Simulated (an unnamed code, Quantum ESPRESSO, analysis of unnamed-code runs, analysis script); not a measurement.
**V_Li in Li2O (Fm-3m): levels and formation energies (Quantum ESPRESSO)**

At which Fermi levels does V_Li in Li2O (Fm-3m) change its charge? Model: a cell of 81 host atoms with 1 Li taken out.

Method: Quantum ESPRESSO plane-wave DFT, PBEsol, GBRV 1.5 PBEsol potentials, in Quantum ESPRESSO 7.5.

## 1. The structure

The cell holds 80 atoms: 53 Li and 27 O. Its edges and angles: a = 9.719 Å, b = 9.719 Å, c = 9.719 Å, α = 60.0°, β = 60.0°, γ = 60.0°. It derives from Li2O (space group Fm-3m). Nearest the centre at fractional (0.250, 0.583, 0.583): O53 at 1.98 Å, O26 at 1.98 Å, O44 at 1.98 Å, O50 at 1.98 Å, Li25 at 2.29 Å, Li40 at 2.29 Å, Li16 at 2.29 Å, Li22 at 2.29 Å.

As a file:

```
CELL_PARAMETERS angstrom
0.00000 6.87259 6.87259
6.87259 0.00000 6.87259
6.87259 6.87259 0.00000
ATOMIC_POSITIONS crystal
Li 0.25000 0.25000 0.25000
Li 0.08333 0.08333 0.08333
O 0.00000 0.00000 0.00000
Li 0.25000 0.25000 0.58333
Li 0.08333 0.08333 0.41667
O 0.00000 0.00000 0.33333
Li 0.25000 0.25000 0.91667
Li 0.08333 0.08333 0.75000
O 0.00000 0.00000 0.66667
Li 0.25000 0.58333 0.25000
Li 0.08333 0.41667 0.08333
O 0.00000 0.33333 0.00000
Li 0.08333 0.41667 0.41667
O 0.00000 0.33333 0.33333
Li 0.25000 0.58333 0.91667
Li 0.08333 0.41667 0.75000
O 0.00000 0.33333 0.66667
Li 0.25000 0.91667 0.25000
Li 0.08333 0.75000 0.08333
O 0.00000 0.66667 0.00000
Li 0.25000 0.91667 0.58333
Li 0.08333 0.75000 0.41667
O 0.00000 0.66667 0.33333
Li 0.25000 0.91667 0.91667
Li 0.08333 0.75000 0.75000
O 0.00000 0.66667 0.66667
Li 0.58333 0.25000 0.25000
Li 0.41667 0.08333 0.08333
O 0.33333 0.00000 0.00000
Li 0.58333 0.25000 0.58333
Li 0.41667 0.08333 0.41667
O 0.33333 0.00000 0.33333
Li 0.58333 0.25000 0.91667
Li 0.41667 0.08333 0.75000
O 0.33333 0.00000 0.66667
Li 0.58333 0.58333 0.25000
Li 0.41667 0.41667 0.08333
O 0.33333 0.33333 0.00000
Li 0.58333 0.58333 0.58333
Li 0.41667 0.41667 0.41667
O 0.33333 0.33333 0.33333
Li 0.58333 0.58333 0.91667
Li 0.41667 0.41667 0.75000
O 0.33333 0.33333 0.66667
Li 0.58333 0.91667 0.25000
Li 0.41667 0.75000 0.08333
O 0.33333 0.66667 0.00000
Li 0.58333 0.91667 0.58333
Li 0.41667 0.75000 0.41667
O 0.33333 0.66667 0.33333
Li 0.58333 0.91667 0.91667
Li 0.41667 0.75000 0.75000
O 0.33333 0.66667 0.66667
Li 0.91667 0.25000 0.25000
Li 0.75000 0.08333 0.08333
O 0.66667 0.00000 0.00000
Li 0.91667 0.25000 0.58333
Li 0.75000 0.08333 0.41667
O 0.66667 0.00000 0.33333
Li 0.91667 0.25000 0.91667
Li 0.75000 0.08333 0.75000
O 0.66667 0.00000 0.66667
Li 0.91667 0.58333 0.25000
Li 0.75000 0.41667 0.08333
O 0.66667 0.33333 0.00000
Li 0.91667 0.58333 0.58333
Li 0.75000 0.41667 0.41667
O 0.66667 0.33333 0.33333
Li 0.91667 0.58333 0.91667
Li 0.75000 0.41667 0.75000
O 0.66667 0.33333 0.66667
Li 0.91667 0.91667 0.25000
Li 0.75000 0.75000 0.08333
O 0.66667 0.66667 0.00000
Li 0.91667 0.91667 0.58333
Li 0.75000 0.75000 0.41667
O 0.66667 0.66667 0.33333
Li 0.91667 0.91667 0.91667
Li 0.75000 0.75000 0.75000
O 0.66667 0.66667 0.66667
```

Screening for the image-charge correction: ε∞ = 2.94, ε0 = 7.43, from a response run on this crystal (DFPT, PBEsol, ph.x of Quantum ESPRESSO) at that run's own cell.

The cell's shortest repeat is 9.7 Å.

## 2. Quantum ESPRESSO: the charge states

Each charge needs its own total energy at its own relaxed structure. Quantum ESPRESSO starts from the structures that the unnamed code relaxed in the same cell. A uniform background keeps charged cells neutral.

Method: Quantum ESPRESSO plane-wave DFT, PBEsol, GBRV 1.5 PBEsol potentials. One state in full; the table below says how the others differ.

Contents of pw.in:

```
&CONTROL
  calculation = 'relax'
  prefix = 'pwscf'
  outdir = './tmp'
  pseudo_dir = './pseudo'
  tprnfor = .true.
  disk_io = 'low'
  nstep = 70
  forc_conv_thr = 0.00078
  etot_conv_thr = 0.0001
/
&SYSTEM
  ibrav = 0
  nat = 80
  ntyp = 2
  ecutwfc = 40
  ecutrho = 324
  nbnd = 165
  occupations = 'fixed'
  tot_charge = -1
  nosym = .true.
/
&ELECTRONS
  conv_thr = 8d-08
  electron_maxstep = 100
  mixing_beta = 0.5
/
&IONS
  ion_dynamics = 'bfgs'
/
ATOMIC_SPECIES
Li     6.9400 li_pbesol_v1.4.uspp.F.UPF
O     15.9990 o_pbesol_v1.2.uspp.F.UPF
CELL_PARAMETERS angstrom
   0.0000000000    6.8725859232    6.8725859232
   6.8725859232    0.0000000000    6.8725859232
   6.8725859232    6.8725859232    0.0000000000
ATOMIC_POSITIONS crystal
Li     0.2471789487    0.2506709583    0.2510052715
Li     0.0826366127    0.0839681590    0.0843210137
[... 13 atom lines left out ...]
Li     0.1009292638    0.4339358245    0.7329926595
[... 1 atom line left out ...]
Li     0.2519671579    0.9152286767    0.2472549558
[... 2 atom lines left out ...]
Li     0.2520616622    0.9150593250    0.5856645903
Li     0.1008074414    0.7326389188    0.4342695902
[... 2 atom lines left out ...]
Li     0.1004497470    0.7327949997    0.7333096853
O     -0.0153623898    0.6715974610    0.6721191117
[... 13 atom lines left out ...]
Li     0.3994016375    0.4339555369    0.4344297757
[... 2 atom lines left out ...]
Li     0.4001760718    0.4331784715    0.7334491045
O      0.3385760545    0.3176698770    0.6720527785
[... 4 atom lines left out ...]
Li     0.3999184797    0.7328635592    0.4338457996
O      0.3385601119    0.6716040555    0.3181521021
[... 2 atom lines left out ...]
O      0.3385073203    0.6715507899    0.6719975577
[... 26 atom lines left out ...]
O      0.6664068702    0.6667959932    0.6672347510
K_POINTS crystal
1
0.25 0.25 0.25 1.0
```

Contents of pp_potential.in:

```
&INPUTPP
  prefix = 'pwscf'
  outdir = './tmp'
  filplot = 'potential.dat'
  plot_num = 11
/
&PLOT
  nfile = 1
  filepp(1) = 'potential.dat'
  iflag = 3
  output_format = 6
  fileout = 'potential.cube'
/
```

The run is started by

```sh
$ OMP_NUM_THREADS=1 mpirun -n 4 pw.x -in pw.in > pw.out
$ OMP_NUM_THREADS=1 mpirun -n 4 pp.x -in pp_potential.in > pp_potential.out
```

Output:

```text
[shortened: banners, details of potentials and solvers, and blank lines are left out]
     one sub-group per band group will be used
     scalapack distributed-memory algorithm (size of sub-group:  2*  2 procs)
     bravais-lattice index     =            0
     lattice parameter (alat)  =      18.3668  a.u.
     unit-cell volume          =    4381.1400 (a.u.)^3
     number of atoms/cell      =           80
     number of atomic types    =            2
     number of electrons       =       322.00
     number of Kohn-Sham states=          165
     kinetic-energy cutoff     =      40.0000  Ry
     charge density cutoff     =     324.0000  Ry
     scf convergence threshold =      8.0E-08
     mixing beta               =       0.5000
     number of iterations used =            8  plain     mixing
     energy convergence thresh.=      1.0E-04
     force convergence thresh. =      7.8E-04
     Exchange-correlation= SLA  PW   PSX  PSC
                           (   1   4  10   8   0   0   0)
     nstep                     =           70
     crystal axes: (cart. coord. in units of alat)
               a(1) = (   0.000000   0.707107   0.707107 )
               a(2) = (   0.707107   0.000000   0.707107 )
               a(3) = (   0.707107   0.707107   0.000000 )
     PseudoPot. # 1 for Li read from file:
     li_pbesol_v1.4.uspp.F.UPF
     Pseudo is Ultrasoft, Zval =  3.0
     PseudoPot. # 2 for O  read from file:
     o_pbesol_v1.2.uspp.F.UPF
     Pseudo is Ultrasoft + core correction, Zval =  6.0
[...]
atomic species   valence    mass     pseudopotential
     Li                3.00     6.94000     Li( 1.00)
     O                 6.00    15.99900     O ( 1.00)
     No symmetry found
     site n.     atom                  positions (alat units)
         1        Li     tau(   1) = (   0.3547387   0.3522694   0.3520330  )
[...]
number of k points=     1
                       cart. coord. in units 2pi/alat
        k(    1) = (   0.1767767   0.1767767   0.1767767), wk =   2.0000000
     Dense  grid:   431263 G-vectors     FFT dimensions: ( 108, 108, 108)
     Smooth grid:   149509 G-vectors     FFT dimensions: (  75,  75,  75)
     starting charge     297.1071, renormalised to     322.0000
     Self-consistent Calculation
     iteration #  1     ecut=    40.00 Ry     beta= 0.50
     total energy              =   -1638.62174751 Ry
     estimated scf accuracy    <       2.59580846 Ry
     iteration #  2     ecut=    40.00 Ry     beta= 0.50
[...]
total energy              =   -1638.44307351 Ry
     estimated scf accuracy    <       0.00000011 Ry
     iteration # 13     ecut=    40.00 Ry     beta= 0.50
[...]
k = 0.1768 0.1768 0.1768 ( 18717 PWs)   bands (ev):
   -39.5540 -39.5127 -39.5031 -39.5028 -39.4784 -39.4736 -39.4734 -39.4631
[...]
highest occupied, lowest unoccupied level (ev):     2.7520    8.2443
!    total energy              =   -1638.44307352 Ry
     estimated scf accuracy    <       0.00000001 Ry
[...]
convergence has been achieved in  13 iterations
     Forces acting on atoms (cartesian axes, Ry/au):
     atom    1 type  1   force =    -0.00015016    0.00014327   -0.00002285
[...]
Total force =     0.001842     Total SCF correction =     0.000035
[...]
bfgs converged in   1 scf cycles and   0 bfgs steps
[...]
End of BFGS Geometry Optimization
     Final energy             =   -1638.4430735173 Ry
[...]
ATOMIC_POSITIONS (crystal)
Li               0.2471789487        0.2506709583        0.2510052715
[...]
JOB DONE.
```

Elapsed: 2 min, on 4 MPI ranks of Intel Xeon Platinum 8488C (Sapphire Rapids), shared host; peak memory 1.8 GiB.

The runs, on 4 MPI ranks of Intel Xeon Platinum 8488C (Sapphire Rapids), shared host:

```csv
charge,moment held (μB),k-points,occupations,outcome,force calls,largest force component (eV/Å),time
−1,no spin,"one point at (¼, ¼, ¼)",fixed,converged,1,0.012,2 min
+1,no spin,"one point at (¼, ¼, ¼)",0.01 eV wide,converged,1,0.014,1.9 min
+1,2,"one point at (¼, ¼, ¼)",fixed,converged,1,0.018,4.4 min
0,1,"one point at (¼, ¼, ¼)",fixed,converged,1,0.010,3.2 min
```

## 3. Corrections and levels

A charged cell interacts with its periodic copies and the background. The energy of a point charge, screened by the host's static dielectric constant, removes the leading part. The potential at far atoms (Gaussian weight of 0.7 Å), less the host's and less the model's, gives a shift, which enters times the charge.

The host is the defect-free supercell at the same k-points; band edges come from the unit cell, dense mesh. Chemical potentials: Li (bcc) and O (O2 molecule), in the same program.

Quantum ESPRESSO, by state, in eV:

```csv
charge,moment (μB),"energy over the host, electrons at the valence top",point-charge term,shift at far sites,its spread,correction
−1,0,198.999,0.323,-0.046,0.074,0.369
+1,0,199.268,0.323,-0.262,0.052,0.061
+1,2,199.209,0.323,-0.258,0.056,0.065
0,1,199.089,0.000,-0.152,0.064,0.000
```

Potentials at atomic sites for charge −1, some of the atoms:

```csv
atom,"distance from the model charge, at the starting site (Å)",potential less the host's (eV),point-charge model (eV)
Li22,2.050,0.269,0.325
Li43,2.064,0.265,0.319
Li21,3.246,-0.067,0.018
Li36,3.247,-0.069,0.018
Li69,3.250,-0.069,0.018
O32,3.793,-0.037,-0.047
O12,3.795,-0.037,-0.047
Li5,3.943,-0.129,-0.057
Li34,4.000,-0.128,-0.061
Li27,4.504,-0.037,-0.105
O74,4.992,-0.174,-0.090
Li19,5.119,-0.172,-0.102
Li31,5.121,-0.171,-0.102
Li61,5.123,-0.173,-0.103
Li57,5.610,-0.170,-0.109
O59,5.946,-0.059,-0.133
```

Levels between the charges obtained, the lowest state of each, in eV from the valence top:

```csv
level,corrected,uncorrected
(+1/0),-0.185,-0.120
(0/−1),0.279,-0.090
```

Limit set by the element alone; other compounds of these elements are not counted. Chemical potentials from the elements' reference states: Li 0.00 eV, O -5.64 eV. Formation energy by charge state (Li-rich; gap 4.89 eV):

```csv
charge,at valence top (eV),at conduction bottom (eV),correction included (eV)
+1,3.76,8.65,0.07
0,3.57,3.57,0.00
−1,3.85,-1.04,0.37
```

Fermi level (eV), lowest formation energy (eV) and a bar from the least value:
```
     0.00       3.57 ##############################
     0.44       3.41 #############################
     0.89       2.96 ##########################
     1.33       2.52 #######################
     1.78       2.07 ####################
     2.22       1.63 #################
     2.67       1.18 ##############
     3.11       0.74 ############
     3.56       0.29 #########
     4.00      -0.15 ######
     4.45      -0.60 ###
     4.89      -1.04
```

Limit set by the element alone; other compounds of these elements are not counted. Chemical potentials from the elements' reference states: O 0.00 eV, Li -2.82 eV. Formation energies (O-rich), with the Fermi level at the valence top and at the conduction bottom (gap 4.89 eV):

```csv
charge,at valence top (eV),at conduction bottom (eV),correction included (eV)
+1,0.94,5.83,0.07
0,0.75,0.75,0.00
−1,1.03,-3.86,0.37
```

Fermi level (eV), lowest formation energy (eV) and a bar from the least value:
```
     0.00       0.75 ##############################
     0.44       0.59 #############################
     0.89       0.14 ##########################
     1.33      -0.30 #######################
     1.78      -0.75 ####################
     2.22      -1.19 #################
     2.67      -1.64 ##############
     3.11      -2.08 ############
     3.56      -2.53 #########
     4.00      -2.97 ######
     4.45      -3.42 ###
     4.89      -3.86
```

## 4. Outcome

| Property | Result |
| --- | --- |
| gap of the host | 4.89 eV |
| formation energy at charge minus 1, Fermi level at the valence top, the exchanged atoms from their elements | 3.85 eV |

With Quantum ESPRESSO, V_Li has (0/−1) at 0.28 eV from the valence top, in doubt (see the remarks), in a gap of 4.89 eV (charges −1 to +1 were run). The largest correction, 0.369 eV at charge −1, is 0.323 eV from the point charge and 0.046 eV from the shift. Of the steps between neighbouring charges, (+1/0) (-0.18 eV) lies outside the gap. Where such a step puts a carrier into a host band, it costs more at these k-points than at the band edge (no band-filling term is applied), and its value means little; where the carrier stays bound, the too small gap or a large relaxation puts the step outside. (0/−1) stands at 0.28 eV corrected and at 0.06 eV with the shift of the neutral cell alone; the second value is within 0.25 eV of a band edge or past it. The correction assumes a bound carrier. At charge 0 and +1 the lowest empty level stands within 0.1 eV of the host's valence top or under it, so that hole isn't clearly bound. Under Li-rich conditions the lowest formation energy of the charges run is negative for Fermi levels from 3.85 to 4.89 eV. Under O-rich conditions the lowest formation energy of the charges run is negative for Fermi levels from 1.03 to 4.89 eV. Where the chemical potentials rest on the O2 molecule, as in the limit rich in that element, it is taken at 0 K, with no correction of the binding and no zero-point energy. Keep in mind: one k-point off the zone centre stands for the whole zone; the host was not tested for a distortion of lower energy; PBEsol makes the gap too small and tends to spread out bound carriers.

[Logs are printed without paths, hosts, clocks, repeated set-up lines and the standing remarks that a program may print on its own settings, such as how far it seeks lower states.]

[Hosts, paths, dates, database ids (printed as entryN), source tags and the programs' standing remarks are cut or masked in the printed files.]

[Where a table of states has a column of steps, it counts the stored structures, which are thinned; the runs took as many ionic steps or more.]

[For some hosts the program warned that the k-mesh of the response run may be too coarse for force constants and the static dielectric constant; such warnings are not shown here.]
